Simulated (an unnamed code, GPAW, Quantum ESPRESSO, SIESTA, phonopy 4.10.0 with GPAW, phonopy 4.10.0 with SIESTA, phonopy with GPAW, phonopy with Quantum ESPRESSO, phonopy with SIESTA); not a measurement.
# NaI (Fm-3m): modes at Γ in several programs, part 2 of 2

Aim: the zone-centre modes of NaI (Fm-3m) from the forces on displaced atoms, in more than one program.

Quantum ESPRESSO 7.5; DFT LDA, plane waves, GBRV ultrasoft pseudopotentials (first level; the others are named where they enter).

So far, highest optical zone-centre mode (no LO-TO term) (cm⁻¹): step 5 (from forces to phonons, Quantum ESPRESSO LDA (own cell)) 132.

### 8. Force constants by phonopy, GPAW LDA (own cell)

Level of this step: DFT LDA, scalar-relativistic, plane waves, GPAW PAW setups (phonopy 4.10.0 with GPAW).

phonons.py

```python
import numpy as np
import phonopy

ph = phonopy.load('phonopy_disp.yaml', produce_fc=False, is_nac=False)
f = np.load('forces.npy')
ph.forces = f - f.mean(axis=1, keepdims=True)
ph.produce_force_constants()
ph.symmetrize_force_constants()
ph.run_qpoints([[0, 0, 0]])
print('THz', np.round(ph.qpoints.frequencies[0], 3))
ph.set_irreps([0, 0, 0], degeneracy_tolerance=0.05)
ph.show_irreps()
```

Launch:

```sh
$ python phonons.py
```

What it wrote:

```text
THz [-0.     0.     0.     3.912  3.912  3.912]

-------------------------------
  Irreducible representations
-------------------------------
q-point: [0. 0. 0.]
Point group: m-3m
Point group at q-point: m-3m

Original rotation matrices:

     1         2         3         4         5         6
 --------  --------  --------  --------  --------  --------
  1  0  0  -1  0  0   1  1  1  -1 -1 -1   0  1  0   0 -1  0
  0  1  0   0 -1  0   0  0 -1   0  0  1   1  0  0  -1  0  0
  0  0  1   0  0 -1  -1  0  0   1  0  0  -1 -1 -1   1  1  1

     7         8         9        10        11        12
 --------  --------  --------  --------  --------  --------
  0  0 -1   0  0  1  -1 -1 -1   1  1  1   0 -1  0   0  1  0
  1  1  1  -1 -1 -1   0  0  1   0  0 -1  -1  0  0   1  0  0
  0 -1  0   0  1  0   0  1  0   0 -1  0   0  0 -1   0  0  1

    13        14        15        16        17        18
 --------  --------  --------  --------  --------  --------
  0  0  1   0  0 -1  -1  0  0   1  0  0   0  0  1   0  0 -1
 -1 -1 -1   1  1  1   0 -1  0   0  1  0   1  0  0  -1  0  0
  1  0  0  -1  0  0   1  1  1  -1 -1 -1   0  1  0   0 -1  0

    19        20        21        22        23        24
 --------  --------  --------  --------  --------  --------
 -1  0  0   1  0  0  -1 -1 -1   1  1  1   0 -1  0   0  1  0
  1  1  1  -1 -1 -1   0  1  0   0 -1  0   0  0 -1   0  0  1
  0  0 -1   0  0  1   1  0  0  -1  0  0   1  1  1  -1 -1 -1

    25        26        27        28        29        30
 --------  --------  --------  --------  --------  --------
  0  1  0   0 -1  0   0  0 -1   0  0  1   1  0  0  -1  0  0
 -1 -1 -1   1  1  1   0 -1  0   0  1  0   0  0  1   0  0 -1
  0  0  1   0  0 -1  -1  0  0   1  0  0  -1 -1 -1   1  1  1

    31        32        33        34        35        36
 --------  --------  --------  --------  --------  --------
  1  1  1  -1 -1 -1   0  1  0   0 -1  0   0  0 -1   0  0  1
[...]
37        38        39        40        41        42
 --------  --------  --------  --------  --------  --------
[...]
43        44        45        46        47        48
 --------  --------  --------  --------  --------  --------
[...]
Transformation matrix:

 0.000  0.500  0.500
 0.500  0.000  0.500
 0.500  0.500  0.000

Rotation matrices after transformation matrix:

     E         i        C4        S4       C4^2       sgh
 --------  --------  --------  --------  --------  --------
[...]
C4        S4       C4^2       sgh       C2        sgd
 --------  --------  --------  --------  --------  --------
[...]
C4^2       sgh       C2        sgd       C3        S6
 --------  --------  --------  --------  --------  --------
[...]
C2        sgd       C3        S6        C4        S4
 --------  --------  --------  --------  --------  --------
[...]
C3        S6        C2        sgd       C3        S6
 --------  --------  --------  --------  --------  --------
[...]
C4        S4        C3        S6        C4        S4
 --------  --------  --------  --------  --------  --------
[...]
0  1  0   0 -1  0   0  0  1   0  0 -1   0  0  1   0  0 -1
  1  0  0  -1  0  0   1  0  0  -1  0  0   0 -1  0   0  1  0

    C3        S6        C2        sgd       C3        S6
 --------  --------  --------  --------  --------  --------
  0 -1  0   0  1  0  -1  0  0   1  0  0   0 -1  0   0  1  0
  0  0  1   0  0 -1   0  0  1   0  0 -1   0  0 -1   0  0  1
 -1  0  0   1  0  0   0  1  0   0 -1  0   1  0  0  -1  0  0

    C2        sgd       C3        S6        C4        S4
 --------  --------  --------  --------  --------  --------
 -1  0  0   1  0  0   0  1  0   0 -1  0   1  0  0  -1  0  0
  0  0 -1   0  0  1   0  0 -1   0  0  1   0  0 -1   0  0  1
  0 -1  0   0  1  0  -1  0  0   1  0  0   0  1  0   0 -1  0

Character table:

  1 (  -0.000): T1u
    ( 3,   0.0) ( 3, 180.0) ( 1,   0.0) ( 1, 180.0) ( 1, 180.0) ( 1,   0.0)
    ( 1,   0.0) ( 1, 180.0) ( 1, 180.0) ( 1,   0.0) ( 1, 180.0) ( 1,   0.0)
    ( 1, 180.0) ( 1,   0.0) ( 1, 180.0) ( 1,   0.0) ( 0,   0.0) ( 0,   0.0)
    ( 1, 180.0) ( 1,   0.0) ( 0,   0.0) ( 0,   0.0) ( 1,   0.0) ( 1, 180.0)
    ( 0,   0.0) ( 0,   0.0) ( 1, 180.0) ( 1,   0.0) ( 0,   0.0) ( 0,   0.0)
    ( 1,   0.0) ( 1, 180.0) ( 0,   0.0) ( 0,   0.0) ( 1,   0.0) ( 1, 180.0)
    ( 0,   0.0) ( 0,   0.0) ( 1, 180.0) ( 1,   0.0) ( 0,   0.0) ( 0,   0.0)
    ( 1, 180.0) ( 1,   0.0) ( 0,   0.0) ( 0,   0.0) ( 1,   0.0) ( 1, 180.0)

  4 (   3.912): T1u
    ( 3,   0.0) ( 3, 180.0) ( 1,   0.0) ( 1, 180.0) ( 1, 180.0) ( 1,   0.0)
    ( 1,   0.0) ( 1, 180.0) ( 1, 180.0) ( 1,   0.0) ( 1, 180.0) ( 1,   0.0)
    ( 1, 180.0) ( 1,   0.0) ( 1, 180.0) ( 1,   0.0) ( 0,   0.0) ( 0,   0.0)
    ( 1, 180.0) ( 1,   0.0) ( 0,   0.0) ( 0,   0.0) ( 1,   0.0) ( 1, 180.0)
    ( 0,   0.0) ( 0,   0.0) ( 1, 180.0) ( 1,   0.0) ( 0,   0.0) ( 0,   0.0)
    ( 1,   0.0) ( 1, 180.0) ( 0,   0.0) ( 0,   0.0) ( 1,   0.0) ( 1, 180.0)
    ( 0,   0.0) ( 0,   0.0) ( 1, 180.0) ( 1,   0.0) ( 0,   0.0) ( 0,   0.0)
    ( 1, 180.0) ( 1,   0.0) ( 0,   0.0) ( 0,   0.0) ( 1,   0.0) ( 1, 180.0)
```

Worked out from the results:

| Item | Value |
| --- | --- |
| highest optical zone-centre mode (no LO-TO term) | 130.5 cm⁻¹ |
| lowest optical zone-centre mode | 130.5 cm⁻¹ |

No LO-TO term; unit eigenvectors of the mass-weighted matrix. The modes at Γ (shares of kinetic energy by element, %):

| mode | frequency (cm⁻¹) | symmetry | Na % | I % |
| --- | --- | --- | --- | --- |
| 1 | 0.0 | T1u | 15 | 85 |
| 2 | 0.0 | T1u | 15 | 85 |
| 3 | 0.0 | T1u | 15 | 85 |
| 4 | 130.5 | T1u | 85 | 15 |
| 5 | 130.5 | T1u | 85 | 15 |
| 6 | 130.5 | T1u | 85 | 15 |

The highest optical mode goes from 131.5 cm⁻¹ in the first level to 130.5 cm⁻¹, in a cell 0.1 % larger.

### 9. The two compared: Quantum ESPRESSO LDA GBRV ultrasoft 45 (own cell) and GPAW LDA 650 (own cell)

Modes are matched by rank at each shared wavevector, so modes of unlike symmetry can be paired where their order differs.

Numbers from this step:

```yaml
root_mean_square_difference: 1.03 cm⁻¹
largest_difference: 1.03 cm⁻¹
```

Mode numbers are those of the first run; the acoustic modes at Γ are left out. Frequencies side by side, by row:

| q (reciprocal lattice) | mode | Quantum ESPRESSO LDA GBRV ultrasoft 45 (own cell) (cm⁻¹) | GPAW LDA 650 (own cell) (cm⁻¹) |
| --- | --- | --- | --- |
| 0 0 0 | 4 | 131.5 | 130.5 |
| 0 0 0 | 5 | 131.5 | 130.5 |
| 0 0 0 | 6 | 131.5 | 130.5 |

The largest difference on the solved modes is 1.03 cm⁻¹, 0.78 % of the first level's highest frequency.

### 10. The level's own cell, SIESTA LDA DZP

A level has its own equilibrium cell, which is sought here; levels that aren't relaxed below take the first one's cell. Strictly confined atomic orbitals (DZP) keep the basis small; forces then carry an error of the basis and a ripple from the real-space grid.

This step: DFT LDA, numerical atomic orbitals (DZP), PseudoDojo norm-conserving pseudopotentials converted to PSML (SIESTA 5.4.2).

relax.py

```python
import os
import numpy as np
from ase.io import read, write
from ase.units import Rydberg
from ase.calculators.siesta import Siesta
from ase.calculators.siesta.parameters import Species
from ase.constraints import FixSymmetry
from ase.optimize import BFGS
from ase.filters import FrechetCellFilter

def calculator(label):
    return Siesta(label='siesta', directory=label, command='mpirun -n 4 siesta < PREFIX.fdf > PREFIX.out', xc='PW92', basis_set='DZP',
                  energy_shift=0.005 * Rydberg, mesh_cutoff=800 * Rydberg, spin='non-polarized', pseudo_path=os.path.abspath('pseudo'), symlink_pseudos=True,
                  species=[Species(symbol=e, basis_set='DZP', pseudopotential=e + '.psml') for e in ['Na', 'I']],
                  fdf_arguments={'kgrid.MonkhorstPack': ['6 0 0 0.0', '0 6 0 0.0', '0 0 6 0.0'], 'SCF.DM.Tolerance': 1e-6, 'MaxSCFIterations': 200, 'SCF.MustConverge': True,
                                 'ElectronicTemperature': '0.01 eV', 'SCF.Mixer.Weight': 0.2, 'SCF.Mixer.History': 8, 'Diag.ParallelOverK': True,
                                 'Grid.CellSampling': ['0.5 0.5 0.0', '0.5 0.0 0.5', '0.0 0.5 0.5']})

atoms = read('POSCAR')
atoms.set_constraint(FixSymmetry(atoms, symprec=1e-3))
atoms.calc = calculator('relax')
opt = BFGS(FrechetCellFilter(atoms), trajectory='relax.traj')
if not opt.run(fmax=0.002, steps=80):
    raise RuntimeError('relaxation not converged')
print('cell', atoms.cell.cellpar().round(4), 'volume per atom', round(atoms.get_volume() / len(atoms), 4))
```

POSCAR

```
Na I 
 1.0000000000000000
     0.0000000000000000    3.1320380999999986    3.1320380999999982
     3.1320380999999977    0.0000000000000000    3.1320380999999977
     3.1320380999999986    3.1320380999999990    0.0000000000000000
 Na  I  
   1   1
Direct
  0.0000000000000000  0.0000000000000000 -0.0000000000000000
  0.5000000000000001  0.4999999999999999  0.5000000000000000
```

Launch:

```sh
$ python relax.py
```

What it wrote:

```text
[clock times left out]
Step          Energy          fmax
BFGS:    0    -1597.398285        0.026052
BFGS:    1    -1597.398312        0.023839
BFGS:    2    -1597.398449        0.000006
cell [ 4.4391  4.4391  4.4391 60.     60.     60.    ] volume per atom 30.9269
```

Relaxation path:

| step | energy less that of the first step (eV) | volume (Å³) |
| --- | --- | --- |
| 1 | 0.0000 | 61.45 |
| 2 | 0.0000 | 61.48 |
| 3 | -0.0002 | 61.85 |

| conventional cell, symmetrised | before | after | change |
| --- | --- | --- | --- |
| a (Å) | 6.264 | 6.278 | +0.2 % |
| b (Å) | 6.264 | 6.278 | +0.2 % |
| c (Å) | 6.264 | 6.278 | +0.2 % |
| volume (Å³/atom) | 30.72 | 30.93 | +0.7 % |

The relaxed structure:

```
CELL_PARAMETERS angstrom
0.00000 3.13891 3.13891
3.13891 0.00000 3.13891
3.13891 3.13891 0.00000
ATOMIC_POSITIONS crystal
Na 0.00000 0.00000 0.00000
I 0.50000 0.50000 0.50000
```

Worked out from the results:

```
volume per atom : 30.93 Å³
```

Its volume is 0.7 % above that of the first level.

### 11. Displaced cells, SIESTA LDA DZP (own cell)

forces.py

```python
import os
import numpy as np
from ase.io import read, write
from ase.units import Rydberg
from ase.calculators.siesta import Siesta
from ase.calculators.siesta.parameters import Species
from glob import glob

def calculator(label):
    return Siesta(label='siesta', directory=label, command='mpirun -n 4 siesta < PREFIX.fdf > PREFIX.out', xc='PW92', basis_set='DZP',
                  energy_shift=0.005 * Rydberg, mesh_cutoff=800 * Rydberg, spin='non-polarized', pseudo_path=os.path.abspath('pseudo'), symlink_pseudos=True,
                  species=[Species(symbol=e, basis_set='DZP', pseudopotential=e + '.psml') for e in ['Na', 'I']],
                  fdf_arguments={'kgrid.MonkhorstPack': ['6 0 0 0.0', '0 6 0 0.0', '0 0 6 0.0'], 'SCF.DM.Tolerance': 1e-6, 'MaxSCFIterations': 200, 'SCF.MustConverge': True,
                                 'ElectronicTemperature': '0.01 eV', 'SCF.Mixer.Weight': 0.2, 'SCF.Mixer.History': 8, 'Diag.ParallelOverK': True,
                                 'Grid.CellSampling': ['0.5 0.5 0.0', '0.5 0.0 0.5', '0.0 0.5 0.5']})

forces = []
for name in sorted(glob('POSCAR-*')):
    atoms = read(name, format='vasp')
    atoms.calc = calculator(name.replace('POSCAR', 'disp'))
    forces.append(atoms.get_forces())
    print(name, 'energy', round(atoms.get_potential_energy(), 6), 'eV  largest force', round(float(abs(forces[-1]).max()), 5), 'eV/A', flush=True)
np.save('forces.npy', np.array(forces))
```

POSCAR

```
Na I 
 1.0000000000000000
     0.0000000000000000    3.1389083999999974    3.1389083999999983
     3.1389083999999992    0.0000000000000000    3.1389083999999983
     3.1389083999999992    3.1389083999999978    0.0000000000000000
 Na  I  
   1   1
Direct
  0.0000000000000000  0.0000000000000000  0.0000000000000000
  0.4999999999999999  0.5000000000000001  0.4999999999999999
```

displace.py

```python
import phonopy
from phonopy.interface.calculator import read_crystal_structure, write_supercells_with_displacements

cell, info = read_crystal_structure('POSCAR', interface_mode='vasp')
ph = phonopy.Phonopy(cell, supercell_matrix=[1, 1, 1], primitive_matrix='P')
ph.generate_displacements(distance=0.02)
write_supercells_with_displacements('vasp', ph.supercell, ph.supercells_with_displacements)
ph.save('phonopy_disp.yaml')
print(len(ph.supercells_with_displacements), 'displaced supercells of', len(ph.supercell), 'atoms')
```

Launch:

```sh
$ python displace.py
$ python forces.py
```

What it wrote:

```text
POSCAR-001 energy -1597.398168 eV  largest force 0.01992 eV/A
POSCAR-002 energy -1597.398167 eV  largest force 0.01992 eV/A
```

Worked out from the results:

```yaml
net_force_left_over_by_displaced_cell: 1.00e-4, 1.00e-5 eV/Å
```

The largest force component is 0.020 eV/Å.

### 12. Force constants by phonopy, SIESTA LDA DZP (own cell)

phonons.py is that of step 8.

Launch:

```sh
$ python phonons.py
```

What it wrote:

```text
THz [-0.    -0.     0.     4.202  4.202  4.202]

-------------------------------
  Irreducible representations
-------------------------------
q-point: [0. 0. 0.]
Point group: m-3m
Point group at q-point: m-3m

Original rotation matrices:

     1         2         3         4         5         6
 --------  --------  --------  --------  --------  --------
  1  0  0  -1  0  0   1  1  1  -1 -1 -1   0  1  0   0 -1  0
  0  1  0   0 -1  0   0  0 -1   0  0  1   1  0  0  -1  0  0
  0  0  1   0  0 -1  -1  0  0   1  0  0  -1 -1 -1   1  1  1

     7         8         9        10        11        12
 --------  --------  --------  --------  --------  --------
[...]
13        14        15        16        17        18
 --------  --------  --------  --------  --------  --------
[...]
37        38        39        40        41        42
[...]
43        44        45        46        47        48
[...]
Transformation matrix:

 0.000  0.500  0.500
 0.500  0.000  0.500
 0.500  0.500  0.000

[...]
C4        S4       C4^2       sgh       C2        sgd
[...]
C4^2       sgh       C2        sgd       C3        S6
[...]
C2        sgd       C3        S6        C4        S4
[...]
C3        S6        C2        sgd       C3        S6
[...]
C4        S4        C3        S6        C4        S4
[...]
C3        S6        C2        sgd       C3        S6
 --------  --------  --------  --------  --------  --------
[...]
C2        sgd       C3        S6        C4        S4
 --------  --------  --------  --------  --------  --------
[...]
0  0 -1   0  0  1   0  0 -1   0  0  1   0  0 -1   0  0  1
  0 -1  0   0  1  0  -1  0  0   1  0  0   0  1  0   0 -1  0

Character table:

  1 (  -0.000): T1u
    ( 3,   0.0) ( 3, 180.0) ( 1,   0.0) ( 1, 180.0) ( 1, 180.0) ( 1,   0.0)
    ( 1,   0.0) ( 1, 180.0) ( 1, 180.0) ( 1,   0.0) ( 1, 180.0) ( 1,   0.0)
    ( 1, 180.0) ( 1,   0.0) ( 1, 180.0) ( 1,   0.0) ( 0,   0.0) ( 0,   0.0)
[...]
4 (   4.202): T1u
[...]
( 0,   0.0) ( 0,   0.0) ( 1, 180.0) ( 1,   0.0) ( 0,   0.0) ( 0,   0.0)
    ( 1, 180.0) ( 1,   0.0) ( 0,   0.0) ( 0,   0.0) ( 1,   0.0) ( 1, 180.0)
```

Numbers from this step:

```yaml
highest_optical_zone_centre_mode_no_lo_to_term: 140.2 cm⁻¹
lowest_optical_zone_centre_mode: 140.2 cm⁻¹
```

No LO-TO term; unit eigenvectors of the mass-weighted matrix. The modes at Γ (shares of kinetic energy by element, %):

| mode | frequency (cm⁻¹) | symmetry | Na % | I % |
| --- | --- | --- | --- | --- |
| 1 | 0.0 | T1u | 15 | 85 |
| 2 | 0.0 | T1u | 15 | 85 |
| 3 | 0.0 | T1u | 15 | 85 |
| 4 | 140.2 | T1u | 85 | 15 |
| 5 | 140.2 | T1u | 85 | 15 |
| 6 | 140.2 | T1u | 85 | 15 |

The highest optical mode goes from 132 cm⁻¹ in the first level to 140 cm⁻¹, in a cell 0.7 % larger.

### 13. Side by side: Quantum ESPRESSO LDA GBRV ultrasoft 45 (own cell) and SIESTA LDA DZP (own cell)

Worked out from the results:

```
root-mean-square difference : 8.67 cm⁻¹
largest difference          : 8.67 cm⁻¹
```

Optical modes, paired by symmetry label. Frequencies side by side, by row:

| q (reciprocal lattice) | mode | Quantum ESPRESSO LDA GBRV ultrasoft 45 (own cell) (cm⁻¹) | SIESTA LDA DZP (own cell) (cm⁻¹) |
| --- | --- | --- | --- |
| 0 0 0 | 4 | 131.5 | 140.2 |
| 0 0 0 | 5 | 131.5 | 140.2 |
| 0 0 0 | 6 | 131.5 | 140.2 |

The largest difference on the solved modes is 8.7 cm⁻¹, 6.6 % of the first level's highest frequency, on a mode that goes from 132 to 140 cm⁻¹.

### 14. All levels side by side

Results are set side by side.

Optical modes at the zone centre, no LO-TO term. Levels:

| level | volume (Å³/atom) | highest (cm⁻¹) | median (cm⁻¹) | lowest optical (cm⁻¹) | imaginary modes |
| --- | --- | --- | --- | --- | --- |
| Quantum ESPRESSO LDA GBRV ultrasoft 45 (own cell) | 30.72 | 131.5 | 131.5 | 131.5 | 0 |
| GPAW LDA 650 (own cell) | 30.76 | 130.5 | 130.5 | 130.5 | 0 |
| SIESTA LDA DZP (own cell) | 30.93 | 140.2 | 140.2 | 140.2 | 0 |

The highest mode spans 130.5 to 140.2 cm⁻¹ over the rows.

### 15. What came out

| Property | Result |
| --- | --- |
| space group after relaxation | Fm-3m |
| highest and lowest optical mode, Quantum ESPRESSO LDA GBRV ultrasoft 45 (own cell) | 132 and 132 cm⁻¹ |
| highest and lowest optical mode, GPAW LDA 650 (own cell) | 130 and 130 cm⁻¹ |
| highest and lowest optical mode, SIESTA LDA DZP (own cell) | 140 and 140 cm⁻¹ |
| highest optical zone-centre mode (no LO-TO term) (first level) | 131.5 cm⁻¹ |

What this shows: With Quantum ESPRESSO LDA the optical modes of NaI at the zone centre lie at 132 cm⁻¹, so it is stable at Γ. Without the LO-TO term the highest polar mode is the transverse one. Each in its own relaxed cell, GPAW LDA 650 misses Quantum ESPRESSO LDA GBRV ultrasoft 45 by 0.78 %, and SIESTA LDA DZP, the farthest, misses it by 6.6 % of its highest frequency (root mean square). GPAW LDA 650 (own cell) and SIESTA LDA DZP (own cell) stand 7.4 % apart by the same measure. Where modes are paired by rank, a crossing of modes can hide larger changes than these shares show. No row of the table has an imaginary mode at the zone centre; other wavevectors were not solved. No LO-TO term was added to the displaced-cell results, so polar modes near Γ lack their splitting. These are harmonic frequencies at zero temperature: anharmonic shifts and linewidths and thermal expansion are left out. Spin-orbit coupling is left out, which can matter for the heavy elements here. The unnamed code's run uses PAW files made for PBE under another functional.

[Host names and launcher messages were left out of these logs when they were recorded.]

[Logs are printed without paths, hosts, clocks, repeated set-up lines and the standing remarks that a program may print on its own settings, such as how far it seeks lower states.]

[Hosts, paths, dates, database ids (printed as entryN), source tags and the programs' standing remarks are cut or masked in the printed files.]
